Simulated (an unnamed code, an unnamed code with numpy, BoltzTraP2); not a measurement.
# Band extrema and thermoelectric coefficients of Fluorine, part 3 of 4

Aim: where do the bands of Fluorine have their extrema, how heavy are electrons and holes, and what Seebeck coefficient follows?

unnamed code; DFT PBEsol, scalar-relativistic, plane waves, PAW.

So far, gap on the ground-state mesh (eV): step 2 (a first look on a coarse mesh) 2.27; step 3 (relaxing the atoms, k-mesh 10×10×4, smearing width 0.02 eV) 2.83; step 7 (k-mesh 10×10×4, smearing width 0.01 eV, other band count) 2.83.

## 8. Boltzmann transport at constant relaxation time

The bands are interpolated by star functions and summed on a fine mesh. With rigid bands and one relaxation time τ, the Seebeck coefficient is free of τ and the conductivities scale with it.

This step: DFT PBEsol, scalar-relativistic, plane waves, PAW (unnamed code with numpy post-processing).

This step gave:

```yaml
hole_density_of_states_mass_at_300_k: 17.7 m_e, all valleys
electron_density_of_states_mass_at_300_k: 2.81 m_e, all valleys; rough where light
gap_used: 2.830 eV
```

Rigid bands, constant relaxation time; rows that the mesh does not resolve are left out. Transport, by row, the first 40 of 48 rows:

| T (K) | doping (cm^-3, + holes) | mu - E_VBM (eV) | S x (uV/K) | S y (uV/K) | S z (uV/K) | sigma/tau x (1/(Ω m s)) | sigma/tau y (1/(Ω m s)) | sigma/tau z (1/(Ω m s)) | kappa_e/tau x (W/(m K s)) | kappa_e/tau y (W/(m K s)) | kappa_e/tau z (W/(m K s)) | S² sigma/tau x (W/(m K² s)) | S² sigma/tau y (W/(m K² s)) | S² sigma/tau z (W/(m K² s)) | R_H, B along z (cm³/C) | Lorenz number (1e-8 V²/K²) | conductivity mass (m_e) | minority/majority carriers | mean S with tau ~ 1/DOS (uV/K) |
| --- | --- | --- | --- | --- | --- | --- | --- | --- | --- | --- | --- | --- | --- | --- | --- | --- | --- | --- | --- |
| 300 | -1.00e21 | 2.943 | -86.1 | -83.8 | -95.9 | 4.89e18 | 5.63e18 | 1.94e19 | 3.10e13 | 3.58e13 | 1.33e14 | 3.63e10 | 3.96e10 | 1.78e11 | -0.00626 | 2.23 | 2.83 | 6.70e-50 | -54.2 |
| 300 | -3.00e20 | 2.874 | -158.8 | -155.8 | -159.3 | 1.58e18 | 1.86e18 | 6.12e18 | 9.36e12 | 1.09e13 | 3.97e13 | 3.98e10 | 4.52e10 | 1.55e11 | -0.0209 | 2.09 | 2.65 | 3.20e-48 | -109 |
| 300 | -1.00e20 | 2.833 | -240.7 | -238.2 | -237 | 5.40e17 | 6.41e17 | 2.14e18 | 3.08e12 | 3.57e12 | 1.30e13 | 3.13e10 | 3.64e10 | 1.20e11 | -0.0626 | 1.98 | 2.55 | 4.80e-47 | -183.2 |
| 300 | -3.00e19 | 2.797 | -339.2 | -337.2 | -334.1 | 1.64e17 | 1.94e17 | 6.55e17 | 9.17e11 | 1.06e12 | 3.88e12 | 1.88e10 | 2.21e10 | 7.31e10 | -0.209 | 1.93 | 2.5 | 6.40e-46 | -278.6 |
| 300 | -1.00e19 | 2.767 | -432.3 | -430.4 | -426.8 | 5.47e16 | 6.50e16 | 2.20e17 | 3.05e11 | 3.53e11 | 1.29e12 | 1.02e10 | 1.20e10 | 4.00e10 | -0.626 | 1.91 | 2.49 | 6.10e-45 | -370.7 |
| 300 | -3.00e18 | 2.736 | -535.5 | -533.6 | -529.9 | 1.64e16 | 1.95e16 | 6.61e16 | 9.14e10 | 1.06e11 | 3.86e11 | 4.71e9 | 5.56e9 | 1.86e10 | -2.09 | 1.91 | 2.49 | 6.90e-44 | -473.6 |
| 300 | -1.00e18 | 2.707 | -630 | -628.1 | -624.4 | 5.48e15 | 6.51e15 | 2.20e16 | 3.05e10 | 3.53e10 | 1.29e11 | 2.17e9 | 2.57e9 | 8.59e9 | -6.26 | 1.9 | 2.48 | 6.20e-43 | -568 |
| 300 | -1.00e17 | 2.647 | -828.4 | -826.5 | -822.7 | 5.48e14 | 6.51e14 | 2.20e15 | 3.05e9 | 3.53e9 | 1.29e10 | 3.76e8 | 4.45e8 | 1.49e9 | -62.6 | 1.9 | 2.48 | 6.20e-41 | -766.3 |
| 300 | 1.00e17 | 0.2543 | 1138 | 1014 | 1058 | 9.63e13 | 4.46e14 | 4.04e14 | 4.79e8 | 1.55e9 | 1.67e9 | 1.25e8 | 4.59e8 | 4.53e8 | 14.8 | 1.3 | 8.93 | 6.20e-41 | 980.7 |
| 300 | 1.00e18 | 0.1948 | 940 | 815.7 | 860.1 | 9.63e14 | 4.46e15 | 4.04e15 | 4.79e9 | 1.55e10 | 1.67e10 | 8.51e8 | 2.97e9 | 2.99e9 | 1.48 | 1.3 | 8.93 | 6.20e-43 | 782.3 |
| 300 | 3.00e18 | 0.1663 | 845.4 | 721.1 | 765.4 | 2.89e15 | 1.34e16 | 1.21e16 | 1.44e10 | 4.66e10 | 5.00e10 | 2.06e9 | 6.96e9 | 7.10e9 | 0.492 | 1.3 | 8.93 | 6.90e-44 | 687.6 |
| 300 | 1.00e19 | 0.1352 | 741.6 | 617.3 | 661.7 | 9.64e15 | 4.46e16 | 4.04e16 | 4.79e10 | 1.55e11 | 1.67e11 | 5.30e9 | 1.70e10 | 1.77e10 | 0.147 | 1.3 | 8.94 | 6.20e-45 | 583.9 |
| 300 | 3.00e19 | 0.1067 | 646.9 | 522.7 | 567 | 2.89e16 | 1.34e17 | 1.21e17 | 1.44e11 | 4.66e11 | 4.99e11 | 1.21e10 | 3.65e10 | 3.89e10 | 0.0488 | 1.3 | 8.94 | 6.90e-46 | 489.4 |
| 300 | 1.00e20 | 0.0753 | 543.1 | 419.3 | 463.5 | 9.68e16 | 4.42e17 | 4.03e17 | 4.78e11 | 1.55e12 | 1.66e12 | 2.85e10 | 7.78e10 | 8.65e10 | 0.0143 | 1.31 | 8.97 | 6.10e-47 | 386.1 |
| 300 | 3.00e20 | 0.046 | 448.1 | 325.5 | 369.3 | 2.93e17 | 1.30e18 | 1.20e18 | 1.43e12 | 4.62e12 | 4.97e12 | 5.88e10 | 1.38e11 | 1.64e11 | 0.00447 | 1.31 | 9.06 | 6.60e-48 | 292.6 |
| 300 | 1.00e21 | 0.012 | 342.9 | 224.6 | 267.3 | 1.01e18 | 4.09e18 | 3.93e18 | 4.79e12 | 1.51e13 | 1.63e13 | 1.19e11 | 2.06e11 | 2.81e11 | 0.00106 | 1.34 | 9.37 | 5.30e-49 | 193.1 |
| 600 | -1.00e21 | 2.919 | -147.9 | -146.6 | -163.5 | 4.42e18 | 5.08e18 | 1.89e19 | 4.81e13 | 5.59e13 | 2.23e14 | 9.67e10 | 1.09e11 | 5.07e11 | -0.0064 | 1.92 | 2.97 | 1.80e-24 | -102.4 |
| 600 | -3.00e20 | 2.831 | -238.6 | -236.3 | -251.1 | 1.42e18 | 1.64e18 | 5.85e18 | 1.47e13 | 1.71e13 | 6.87e13 | 8.07e10 | 9.19e10 | 3.69e11 | -0.0213 | 1.88 | 2.85 | 3.30e-23 | -185.5 |
| 600 | -1.00e20 | 2.766 | -328.8 | -326.4 | -339.7 | 4.82e17 | 5.61e17 | 1.98e18 | 4.91e12 | 5.72e12 | 2.31e13 | 5.22e10 | 5.98e10 | 2.28e11 | -0.0638 | 1.86 | 2.8 | 3.50e-22 | -272.6 |
| 600 | -3.00e19 | 2.701 | -431 | -428.5 | -441.2 | 1.46e17 | 1.70e17 | 5.96e17 | 1.48e12 | 1.72e12 | 6.93e12 | 2.71e10 | 3.12e10 | 1.16e11 | -0.213 | 1.85 | 2.78 | 4.10e-21 | -373.4 |
| 600 | -1.00e19 | 2.643 | -525.1 | -522.7 | -535.2 | 4.87e16 | 5.67e16 | 1.99e17 | 4.92e11 | 5.72e11 | 2.31e12 | 1.34e10 | 1.55e10 | 5.70e10 | -0.638 | 1.85 | 2.78 | 3.80e-20 | -467.3 |
| 600 | -3.00e18 | 2.58 | -628.7 | -626.2 | -638.7 | 1.46e16 | 1.70e16 | 5.98e16 | 1.48e11 | 1.72e11 | 6.94e11 | 5.78e9 | 6.68e9 | 2.44e10 | -2.13 | 1.85 | 2.77 | 4.20e-19 | -570.7 |
| 600 | -1.00e18 | 2.524 | -723.4 | -720.9 | -733.3 | 4.87e15 | 5.68e15 | 1.99e16 | 4.92e10 | 5.72e10 | 2.31e11 | 2.55e9 | 2.95e9 | 1.07e10 | -6.38 | 1.85 | 2.77 | 3.80e-18 | -665.3 |
| 600 | -1.00e17 | 2.405 | -921.8 | -919.3 | -931.7 | 4.87e14 | 5.68e14 | 1.99e15 | 4.92e9 | 5.72e9 | 2.31e10 | 4.14e8 | 4.80e8 | 1.73e9 | -63.8 | 1.85 | 2.77 | 3.80e-16 | -863.7 |
| 600 | 1.00e17 | 0.5688 | 1173 | 1101 | 1116 | 1.09e14 | 2.48e14 | 2.80e14 | 7.84e8 | 1.86e9 | 1.53e9 | 1.50e8 | 3.00e8 | 3.49e8 | 11.8 | 1.09 | 13.3 | 3.80e-16 | - |
| 600 | 1.00e18 | 0.4498 | 974.3 | 902.2 | 917.4 | 1.09e15 | 2.48e15 | 2.80e15 | 7.84e9 | 1.86e10 | 1.53e10 | 1.04e9 | 2.02e9 | 2.36e9 | 1.18 | 1.09 | 13.3 | 3.80e-18 | 876.4 |
| 600 | 3.00e18 | 0.393 | 879.7 | 807.5 | 822.7 | 3.28e15 | 7.44e15 | 8.42e15 | 2.35e10 | 5.59e10 | 4.60e10 | 2.54e9 | 4.85e9 | 5.70e9 | 0.393 | 1.09 | 13.3 | 4.20e-19 | 781.8 |
| 600 | 1.00e19 | 0.3307 | 775.9 | 703.8 | 719 | 1.09e16 | 2.48e16 | 2.80e16 | 7.84e10 | 1.86e11 | 1.53e11 | 6.58e9 | 1.23e10 | 1.45e10 | 0.118 | 1.09 | 13.3 | 3.80e-20 | 678 |
| 600 | 3.00e19 | 0.2738 | 681.2 | 609.2 | 624.3 | 3.28e16 | 7.43e16 | 8.41e16 | 2.35e11 | 5.59e11 | 4.59e11 | 1.52e10 | 2.76e10 | 3.28e10 | 0.0392 | 1.09 | 13.3 | 4.20e-21 | 583.4 |
| 600 | 1.00e20 | 0.2114 | 577.4 | 505.6 | 520.6 | 1.09e17 | 2.47e17 | 2.80e17 | 7.85e11 | 1.86e12 | 1.53e12 | 3.65e10 | 6.31e10 | 7.59e10 | 0.0118 | 1.09 | 13.3 | 3.80e-22 | 479.8 |
| 600 | 3.00e20 | 0.1541 | 482.5 | 411.3 | 425.9 | 3.28e17 | 7.35e17 | 8.36e17 | 2.36e12 | 5.58e12 | 4.58e12 | 7.65e10 | 1.24e11 | 1.52e11 | 0.00391 | 1.1 | 13.4 | 4.20e-23 | 385.7 |
| 600 | 1.00e21 | 0.0899 | 378 | 308.9 | 322.3 | 1.10e18 | 2.38e18 | 2.74e18 | 7.93e12 | 1.85e13 | 1.52e13 | 1.57e11 | 2.27e11 | 2.85e11 | 0.00117 | 1.12 | 13.6 | 3.60e-24 | 283.8 |
| 900 | -1.00e21 | 2.877 | -192.5 | -191.6 | -206.9 | 3.82e18 | 4.39e18 | 1.73e19 | 5.36e13 | 6.16e13 | 2.49e14 | 1.42e11 | 1.61e11 | 7.39e11 | -0.00672 | 1.59 | 3.32 | 8.60e-16 | -139.5 |
| 900 | -3.00e20 | 2.765 | -288.9 | -287.5 | -303.3 | 1.22e18 | 1.41e18 | 5.35e18 | 1.66e13 | 1.92e13 | 7.80e13 | 1.02e11 | 1.16e11 | 4.92e11 | -0.0223 | 1.58 | 3.18 | 1.20e-14 | -233.5 |
| 900 | -1.00e20 | 2.674 | -381.3 | -379.7 | -395.4 | 4.14e17 | 4.78e17 | 1.80e18 | 5.60e12 | 6.47e12 | 2.63e13 | 6.02e10 | 6.89e10 | 2.82e11 | -0.0668 | 1.58 | 3.14 | 1.20e-13 | -324.8 |
| 900 | -3.00e19 | 2.579 | -484.2 | -482.6 | -498.3 | 1.25e17 | 1.44e17 | 5.43e17 | 1.68e12 | 1.95e12 | 7.93e12 | 2.93e10 | 3.36e10 | 1.35e11 | -0.222 | 1.58 | 3.12 | 1.30e-12 | -427.3 |
| 900 | -1.00e19 | 2.493 | -578.6 | -577 | -592.6 | 4.18e16 | 4.82e16 | 1.81e17 | 5.62e11 | 6.49e11 | 2.65e12 | 1.40e10 | 1.61e10 | 6.36e10 | -0.667 | 1.58 | 3.12 | 1.20e-11 | -521.6 |
| 900 | -3.00e18 | 2.399 | -682.3 | -680.7 | -696.3 | 1.25e16 | 1.45e16 | 5.44e16 | 1.69e11 | 1.95e11 | 7.94e11 | 5.83e9 | 6.71e9 | 2.64e10 | -2.22 | 1.58 | 3.12 | 1.40e-10 | -625.2 |
| 900 | -1.00e18 | 2.314 | -776.9 | -775.3 | -790.9 | 4.18e15 | 4.83e15 | 1.81e16 | 5.62e10 | 6.50e10 | 2.65e11 | 2.52e9 | 2.90e9 | 1.13e10 | -6.67 | 1.58 | 3.12 | 1.20e-9 | -719.9 |
| 900 | -1.00e17 | 2.135 | -975.3 | -973.7 | -989.4 | 4.18e14 | 4.83e14 | 1.81e15 | 5.62e9 | 6.50e9 | 2.65e10 | 3.97e8 | 4.58e8 | 1.77e9 | -66.7 | 1.58 | 3.12 | 1.20e-7 | -918.3 |

Mean of the diagonal. The Seebeck coefficient by p-type doping:

| p-type doping (cm^-3) | 300 K (μV/K) | 600 K (μV/K) | 900 K (μV/K) |
| --- | --- | --- | --- |
| 1.0e17 | 1070 | 1130 | 1163 |
| 1.0e18 | 872 | 931 | 964 |
| 3.0e18 | 777 | 837 | 870 |
| 1.0e19 | 674 | 733 | 766 |
| 3.0e19 | 579 | 638 | 671 |
| 1.0e20 | 475 | 534 | 567 |
| 3.0e20 | 381 | 440 | 473 |
| 1.0e21 | 278 | 336 | 369 |

The density of states has structure finer than the step of the table below, so its rows give means over 0.2 eV, whole bins alone (the curve runs from -1.5 to 4.32 eV). Peaks (eV: height): -0.56: 11.5, -0.42: 14.5, -0.20: 18.2, 3.46: 8.87, 3.50: 9.64.

Density of states against energy, zero at the valence-band maximum; means over each step:

energy (eV), density of states (states/eV/cell) and a bar:
```
     -0.8        0.0 
     -0.6        6.1 ############
     -0.4       13.6 ##########################
     -0.2       15.9 ##############################
      0.0        4.4 ########
      0.2        0.0 
      0.4        0.0 
      0.6        0.0 
      0.8        0.0 
      1.0        0.0 
      1.2        0.0 
      1.4        0.0 
      1.6        0.0 
      1.8        0.0 
      2.0        0.0 
      2.2        0.0 
      2.4        0.0 
      2.6        0.0 
      2.8        0.1 
      3.0        1.2 ##
      3.2        3.2 ######
      3.4        6.9 #############
      3.6        6.7 #############
      3.8        1.9 ####
      4.0        0.0
```

Settings: bands on 14×14×6 points, 1776 star functions (5 a point), sums on 72×72×28; no shift of the gap.

The thermal density-of-states mass of electrons, 2.8 mₑ, agrees with 2.7 mₑ from the curvature and the valley count.

## 9. BoltzTraP2

A public code on the same bands checks the own sums.

This step: DFT PBEsol, scalar-relativistic, plane waves, PAW; rigid bands, constant relaxation time (BoltzTraP2 26.3.1).

Started as:

```
$ btp2 -vv -n 2 interpolate -m 8 -e -0.12 -E 0.12 boltztrap.boltztrap
$ btp2 -vv -n 2 integrate interpolation.bt2 250:800:250
```

Numbers of over 12 decimals in the logs are rounded to 6 here.

Output:

```text
[... loader messages cut ...]
INFO    │ successfully loaded a VASP calculation
INFO    │ Fermi energy: -0.075170
INFO    │ Number of independent second-order linear response tensors: 4
INFO    │ Nvalence (before BANDANA) = 28.0
INFO    │ BANDANA output
INFO    │ 10 -0.152030 -0.134070 True
INFO    │ 11 -0.147857 -0.131689 True
INFO    │ 12 -0.141415 -0.130671 True
INFO    │ 13 -0.136700 -0.127178 True
INFO    │ 14 -0.023162 0.00076179 True
INFO    │ 15 -0.00437228 0.015329 True
INFO    │ Nvalence (after BANDANA chops off low and high lying bands) = 8.0
INFO    │ there are 324 irreducible k points in the input
INFO    │ 2592 irreducible k points have been requested
INFO    │ 4 unique rotations
INFO    │ 10368 total k points in the sphere
INFO    │ 2661 irreducible k points have been generated
INFO    │ the interpolation took 0.236 s
INFO    │ about to save the results to <dir>
INFO    │ saving the results took 0.0466 s
INFO    │ successfully loaded a BT2 calculation
INFO    │ Fermi energy: -0.075170
INFO    │ sucessfully loaded interpolation.bt2
INFO    │ rebuilding the bands took 0.184 s
INFO    │ computing the DOS took 0.0737 s
INFO    │ smoothing the DOS took 0.000564 s
INFO    │ Temperatures: [250. 500. 750.]
INFO    │ Fermi level from DFT: -0.075170
INFO    │ Refined Fermi level: -0.075244
INFO    │ Intrinsic chemical potential for each T: [-0.07524427 -0.07524427 -0.07524427]
INFO    │ Chemical potentials: [-0.130023   -0.12962749 -0.12923198 -0.12883646 -0.12844095 -0.12804543
INFO    │  ...
INFO    │ computing the FD moments took 0.0634 s
INFO    │ trace output file: interpolation.trace
INFO    │ conductivity/seebeck output file: interpolation.condtens
INFO    │ Hall coefficient output file: interpolation.halltens
INFO    │ JSON output file: interpolation.btj
```

Elapsed: 3.6 s, on 2 threads of Arm Neoverse V2, shared host; peak memory 0.44 GiB.

[end of part 3 of 4]

[Launcher and loader lines and one remark on files are left out of these logs.]

[Logs are printed without paths, hosts, clocks, repeated set-up lines and the standing remarks that a program may print on its own settings, such as how far it seeks lower states.]

[Hosts, paths, dates, database ids (printed as entryN), source tags and the programs' standing remarks are cut or masked in the printed files.]
